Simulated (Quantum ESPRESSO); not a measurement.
# BAs (F-43m): a volume series of phonon spectra

Aim: how the vibrations of BAs shift with volume, and the expansion that follows.

What experiment has found for this phase:
- volume expansion coefficient 11.55 1e-6/K near room temperature (given in “Basic Physical Properties of Cubic Boron Arsenide (three times its linear coefficient)”, 2019, arxiv:1911.11281)
- volume expansion coefficient 10.8 1e-6/K near room temperature (given in “Thermal expansion coefficients of high thermal conducting BAs and BP materials (three times its linear coefficient)”, 2019, arxiv:1906.04101)

Program: Quantum ESPRESSO 7.5. Level of theory: DFT LDA, scalar-relativistic, plane waves, GBRV ultrasoft pseudopotentials. Results are calculated unless marked as measured.

## (1) Starting point

It takes space group F-43m (No. 216, cubic). The conventional cell has a = 4.777 Å, b = 4.777 Å, c = 4.777 Å, α = 90.00°, β = 90.00°, γ = 90.00°. B has 4 As at 2.07 Å nearest. As has 4 B at 2.07 Å nearest. Farther neighbours are not listed.

## (2) Probe on a coarse mesh

Before spending time, one coarse run tells the gap and the pressure of the starting cell.

Contents of probe.in:

```
&CONTROL
  calculation = 'scf'
  prefix      = 'x'
  outdir      = './tmp'
  pseudo_dir  = './pseudo'
  tprnfor     = .true.
  tstress     = .true.
  verbosity   = 'high'
/
&SYSTEM
  ibrav       = 0
  nat         = 2
  ntyp        = 2
  ecutwfc     = 30.0
  ecutrho     = 180.0
  occupations = 'smearing'
  smearing    = 'gaussian'
  degauss     = 0.01
/
&ELECTRONS
  conv_thr         = 1.0d-07
  mixing_beta      = 0.7
  electron_maxstep = 100
/
ATOMIC_SPECIES
 B      10.8100  B.upf
 As     74.9216  As.upf
CELL_PARAMETERS angstrom
     0.000000000    2.388500000    2.388500000
     2.388500000    0.000000000    2.388500000
     2.388500000    2.388500000    0.000000000
ATOMIC_POSITIONS crystal
 B      0.000000000   0.000000000   0.000000000
 As     0.250000000   0.250000000   0.250000000
K_POINTS automatic
 6 6 6 0 0 0
```

The run is started by

```bash
OMP_NUM_THREADS=1 mpirun -n 8 pw.x -nk 8 -in probe.in > probe.out
```

The log of the run:

```text
Program PWSCF v.7.5

     This program is part of the open-source Quantum ESPRESSO suite
     for quantum simulation of materials; please cite
         "P. Giannozzi et al., J. Phys.:Condens. Matter 21 395502 (2009);
         "P. Giannozzi et al., J. Phys.:Condens. Matter 29 465901 (2017);
         "P. Giannozzi et al., J. Chem. Phys. 152 154105 (2020);
     in publications or presentations arising from this work. More details at

     Message from routine setup:
     using ibrav=0 with symmetry is DISCOURAGED, use correct ibrav instead

     G-vector sticks info
     --------------------
     sticks:   dense  smooth     PW     G-vecs:    dense   smooth      PW
     Sum         511     337    121                 7583     4015     821

     Using Slab Decomposition

     bravais-lattice index     =            0
     lattice parameter (alat)  =       6.3832  a.u.
     unit-cell volume          =     183.9087 (a.u.)^3
     number of atoms/cell      =            2
     number of atomic types    =            2
     number of electrons       =         8.00
     number of Kohn-Sham states=            8
     kinetic-energy cutoff     =      30.0000  Ry
     charge density cutoff     =     180.0000  Ry
     scf convergence threshold =      1.0E-07
     mixing beta               =       0.7000
     number of iterations used =            8  plain     mixing
     Exchange-correlation= SLA  PZ   NOGX NOGC
                           (   1   1   0   0   0   0   0)

     celldm(1)=   6.383210  celldm(2)=   0.000000  celldm(3)=   0.000000
     celldm(4)=   0.000000  celldm(5)=   0.000000  celldm(6)=   0.000000

     crystal axes: (cart. coord. in units of alat)
               a(1) = (   0.000000   0.707107   0.707107 )
               a(2) = (   0.707107   0.000000   0.707107 )
               a(3) = (   0.707107   0.707107   0.000000 )

     reciprocal axes: (cart. coord. in units 2 pi/alat)
               b(1) = ( -0.707107  0.707107  0.707107 )
               b(2) = (  0.707107 -0.707107  0.707107 )
               b(3) = (  0.707107  0.707107 -0.707107 )

     PseudoPot. # 1 for B  read from file:
     ./pseudo/B.upf
     Pseudo is Ultrasoft + core correction, Zval =  3.0
     Using radial grid of  781 points,  4 beta functions with:
                l(1) =   0
                l(2) =   0
                l(3) =   1
                l(4) =   1
     Q(r) pseudized with  8 coefficients,  rinner =    1.100   1.100   1.100

     PseudoPot. # 2 for As read from file:
     ./pseudo/As.upf
     Pseudo is Ultrasoft + core correction, Zval =  5.0
     Using radial grid of  875 points,  6 beta functions with:
                l(1) =   0
                l(2) =   0
                l(3) =   1
                l(4) =   1
                l(5) =   2
                l(6) =   2
     Q(r) pseudized with  8 coefficients,  rinner =    1.300   1.300   1.300
                                                       1.300   1.300

     atomic species   valence    mass     pseudopotential
     B                 3.00    10.81000     B ( 1.00)
     As                5.00    74.92160     As( 1.00)

     24 Sym. Ops. (no inversion) found

                                    s                        frac. trans.

      isym =  1     identity

 cryst.   s( 1) = (     1          0          0      )
                  (     0          1          0      )
                  (     0          0          1      )

 cart.    s( 1) = (  1.0000000 -0.0000000  0.0000000 )
                  ( -0.0000000  1.0000000  0.0000000 )
                  ( -0.0000000  0.0000000  1.0000000 )

      isym =  2     180 deg rotation - cart. axis [0,0,1]

 cryst.   s( 2) = (     0          1         -1      )
                  (     1          0         -1      )
                  (     0          0         -1      )

 cart.    s( 2) = ( -1.0000000  0.0000000  0.0000000 )
                  (  0.0000000 -1.0000000  0.0000000 )
                  (  0.0000000 -0.0000000  1.0000000 )

      isym =  3     180 deg rotation - cart. axis [0,1,0]

 cryst.   s( 3) = (     0         -1          1      )
                  (     0         -1          0      )
                  (     1         -1          0      )

 cart.    s( 3) = ( -1.0000000 -0.0000000 -0.0000000 )
                  (  0.0000000  1.0000000 -0.0000000 )
                  (  0.0000000  0.0000000 -1.0000000 )

      isym =  4     180 deg rotation - cart. axis [1,0,0]

 cryst.   s( 4) = (    -1          0          0      )
                  (    -1          0          1      )
                  (    -1          1          0      )

 cart.    s( 4) = (  1.0000000  0.0000000 -0.0000000 )
                  ( -0.0000000 -1.0000000 -0.0000000 )
                  ( -0.0000000 -0.0000000 -1.0000000 )

      isym =  5     120 deg rotation - cart. axis [-1,-1,-1]

 cryst.   s( 5) = (     0          0          1      )
[...]
cart.    s( 5) = (  0.0000000  1.0000000 -0.0000000 )
[...]
isym =  6     120 deg rotation - cart. axis [-1,1,1]

 cryst.   s( 6) = (     1         -1          0      )
[...]
cart.    s( 6) = ( -0.0000000 -1.0000000 -0.0000000 )
[...]
isym =  7     120 deg rotation - cart. axis [1,1,-1]

 cryst.   s( 7) = (    -1          1          0      )
[...]
cart.    s( 7) = ( -0.0000000  1.0000000  0.0000000 )
[...]
isym =  8     120 deg rotation - cart. axis [1,-1,1]

 cryst.   s( 8) = (     0          0         -1      )
[...]
cart.    s( 8) = (  0.0000000 -1.0000000  0.0000000 )
[...]
isym =  9     120 deg rotation - cart. axis [1,1,1]

 cryst.   s( 9) = (     0          1          0      )
[...]
cart.    s( 9) = ( -0.0000000  0.0000000  1.0000000 )
[...]
isym = 10     120 deg rotation - cart. axis [-1,1,-1]

 cryst.   s(10) = (    -1          0          1      )
[...]
cart.    s(10) = (  0.0000000 -0.0000000  1.0000000 )
[...]
isym = 11     120 deg rotation - cart. axis [1,-1,-1]

 cryst.   s(11) = (     1          0         -1      )
[...]
cart.    s(11) = (  0.0000000  0.0000000 -1.0000000 )
[...]
isym = 12     120 deg rotation - cart. axis [-1,-1,1]

 cryst.   s(12) = (     0         -1          0      )
[...]
cart.    s(12) = ( -0.0000000 -0.0000000 -1.0000000 )
[...]
isym = 13     inv. 180 deg rotation - cart. axis [1,1,0]

[...]
occupation numbers
     1.0000   1.0000   1.0000   1.0000   0.0000   0.0000   0.0000   0.0000

          k = 0.1179 0.1179-0.1179 (   519 PWs)   bands (ev):

    -6.5713   5.4239   7.6971   7.6971  11.6623  12.5285  12.5285  15.0556

     occupation numbers
     1.0000   1.0000   1.0000   1.0000   0.0000   0.0000   0.0000   0.0000

          k = 0.2357 0.2357-0.2357 (   516 PWs)   bands (ev):

    -5.3122   1.6487   6.8687   6.8687  11.2354  13.1885  13.1885  17.0250

     occupation numbers
     1.0000   1.0000   1.0000   1.0000   0.0000   0.0000   0.0000   0.0000

          k =-0.3536-0.3536 0.3536 (   502 PWs)   bands (ev):

    -4.1723  -0.3846   6.5667   6.5667  11.0681  13.1364  13.1364  17.1855

     occupation numbers
     1.0000   1.0000   1.0000   1.0000   0.0000   0.0000   0.0000   0.0000

          k = 0.2357 0.0000-0.0000 (   516 PWs)   bands (ev):

    -6.4194   6.1110   6.6656   6.6656  10.5825  14.0020  14.0020  14.0393

     occupation numbers
     1.0000   1.0000   1.0000   1.0000   0.0000   0.0000   0.0000   0.0000

          k = 0.3536 0.1179-0.1179 (   517 PWs)   bands (ev):

    -5.4136   2.9194   5.7522   5.8652  11.0667  13.6760  14.7941  15.0947

     occupation numbers
     1.0000   1.0000   1.0000   1.0000   0.0000   0.0000   0.0000   0.0000

          k =-0.2357-0.4714 0.4714 (   508 PWs)   bands (ev):

    -4.0061   0.2018   4.7274   5.7943  11.3759  13.9189  14.7355  16.6286

     occupation numbers
     1.0000   1.0000   1.0000   1.0000   0.0000   0.0000   0.0000   0.0000

          k =-0.1179-0.3536 0.3536 (   513 PWs)   bands (ev):

    -4.4425   0.9264   4.3316   6.4518  11.8791  14.0022  14.0562  16.9839

     occupation numbers
     1.0000   1.0000   1.0000   1.0000   0.0000   0.0000   0.0000   0.0000

          k = 0.0000-0.2357 0.2357 (   521 PWs)   bands (ev):

[...]
occupation numbers
[...]
k = 0.4714 0.0000-0.0000 (   512 PWs)   bands (ev):

[...]
occupation numbers
[...]
k =-0.1179-0.5893 0.5893 (   503 PWs)   bands (ev):

[...]
occupation numbers
[...]
k =-0.0000-0.4714 0.4714 (   506 PWs)   bands (ev):

[...]
occupation numbers
[...]
k =-0.7071 0.0000 0.0000 (   492 PWs)   bands (ev):

    -2.8983  -0.0520   4.3061   4.3061   9.7013   9.7883  19.6762  19.6762

     occupation numbers
     1.0000   1.0000   1.0000   1.0000   0.0000   0.0000   0.0000   0.0000

          k =-0.2357-0.4714 0.7071 (   512 PWs)   bands (ev):

    -4.2423   1.6690   3.4981   5.1588  12.1182  13.5374  14.2323  17.3980

     occupation numbers
     1.0000   1.0000   1.0000   1.0000   0.0000   0.0000   0.0000   0.0000

          k =-0.1179-0.3536 0.5893 (   510 PWs)   bands (ev):

    -3.2368   0.3996   2.9585   4.5054  12.6622  13.6040  15.8141  17.2510

     occupation numbers
     1.0000   1.0000   1.0000   1.0000   0.0000   0.0000   0.0000   0.0000

          k =-0.7071 0.2357 0.0000 (   506 PWs)   bands (ev):

    -2.7788   0.2836   3.2135   3.4007  12.1362  12.2903  17.0367  17.2103

     occupation numbers
     1.0000   1.0000   1.0000   1.0000   0.0000   0.0000   0.0000   0.0000

     the Fermi energy is     8.9700 ev

!    total energy              =     -46.18906680 Ry
     estimated scf accuracy    <          3.9E-09 Ry
     smearing contrib. (-TS)   =      -0.00000000 Ry
     internal energy E=F+TS    =     -46.18906680 Ry

     The total energy is F=E-TS. E is the sum of the following terms:
     one-electron contribution =       6.63669350 Ry
     hartree contribution      =       1.24940644 Ry
     xc contribution           =     -34.14174803 Ry
     ewald contribution        =     -19.93341870 Ry

     convergence has been achieved in   6 iterations

     Forces acting on atoms (cartesian axes, Ry/au):

     atom    1 type  1   force =    -0.00000000    0.00000000    0.00000000
     atom    2 type  2   force =     0.00000000   -0.00000000   -0.00000000
     The non-local contrib.  to forces
     atom    1 type  1   force =    -0.00000000   -0.00000000    0.00000000
     atom    2 type  2   force =     0.00000000    0.00000000    0.00000000
     The ionic contribution  to forces
     atom    1 type  1   force =    -0.00000000    0.00000000    0.00000000
     atom    2 type  2   force =    -0.00000000    0.00000000   -0.00000000
     The local contribution  to forces
     atom    1 type  1   force =     0.00000000    0.00000000   -0.00000000
     atom    2 type  2   force =     0.00000000    0.00000000    0.00000000
     The core correction contribution to forces
     atom    1 type  1   force =     0.00000000    0.00000000   -0.00000000
     atom    2 type  2   force =     0.00000000    0.00000000    0.00000000
     The Hubbard contrib.    to forces
     atom    1 type  1   force =     0.00000000    0.00000000    0.00000000
     atom    2 type  2   force =     0.00000000    0.00000000    0.00000000
     The SCF correction term to forces
     atom    1 type  1   force =     0.00000000    0.00000000    0.00000000
     atom    2 type  2   force =    -0.00000000   -0.00000000   -0.00000000

     Total force =     0.000000     Total SCF correction =     0.000000

     Computing stress (Cartesian axis) and pressure

          total   stress  (Ry/bohr**3)                   (kbar)     P=      -31.08
  -0.00021131   0.00000000   0.00000000          -31.08        0.00        0.00
   0.00000000  -0.00021131   0.00000000            0.00      -31.08        0.00
   0.00000000   0.00000000  -0.00021131            0.00        0.00      -31.08

     kinetic stress (kbar)   4348.38     -0.00      0.00
                               -0.00   4348.38      0.00
                                0.00      0.00   4348.38

     local   stress (kbar)   6852.87      0.00     -0.00
                                0.00   6852.87     -0.00
                               -0.00     -0.00   6852.87

     nonloc. stress (kbar)  -4203.47     -0.00     -0.00
                               -0.00  -4203.47     -0.00
                                0.00     -0.00  -4203.47

     hartree stress (kbar)    333.13     -0.00      0.00
                               -0.00    333.13      0.00
                                0.00      0.00    333.13

     exc-cor stress (kbar)  20853.85      0.00      0.00
                                0.00  20853.85      0.00
                                0.00      0.00  20853.85

     corecor stress (kbar) -22901.06      0.00     -0.00
                                0.00 -22901.06      0.00
                               -0.00      0.00 -22901.06

     ewald   stress (kbar)  -5314.79      0.00      0.00
                                0.00  -5314.79      0.00
                                0.00      0.00  -5314.79

     hubbard stress (kbar)      0.00      0.00      0.00
                                0.00      0.00      0.00
                                0.00      0.00      0.00

     DFT-D   stress (kbar)      0.00      0.00      0.00
[...]
XDM     stress (kbar)      0.00      0.00      0.00
[...]
dft-nl  stress (kbar)      0.00      0.00      0.00
                                0.00      0.00      0.00
                                0.00      0.00      0.00

     TS-vdW  stress (kbar)      0.00      0.00      0.00
                                0.00      0.00      0.00
                                0.00      0.00      0.00

     MDB     stress (kbar)      0.00      0.00      0.00
                                0.00      0.00      0.00
                                0.00      0.00      0.00

     3D-RISM stress (kbar)      0.00      0.00      0.00
                                0.00      0.00      0.00
                                0.00      0.00      0.00

     Writing all to output data dir ./tmp/x.save/ :
     XML data file, charge density, pseudopotentials, collected wavefunctions

   JOB DONE.
```

It took 1.1 s on 8 MPI ranks of Arm Neoverse V1, shared host.

A gap read on the k-mesh alone can miss the band edges.

This step gave:

* volume per atom: 13.63 Å³
* pressure: -3.108 GPa
* gap on the k-mesh: 1.221 eV

The start is under -3.1 GPa at this level and looks like an insulator or semiconductor on this mesh.

(Part 1 of 8 ends here.)

[Logs are printed without paths, hosts, clocks, repeated set-up lines and the standing remarks that a program may print on its own settings, such as how far it seeks lower states.]

[Hosts, paths, dates, database ids (printed as entryN), source tags and the programs' standing remarks are cut or masked in the printed files.]

[A step with changed settings may run another functional than the one named; its input shows which.]

[Of the runs on displaced cells, only some may be shown.]
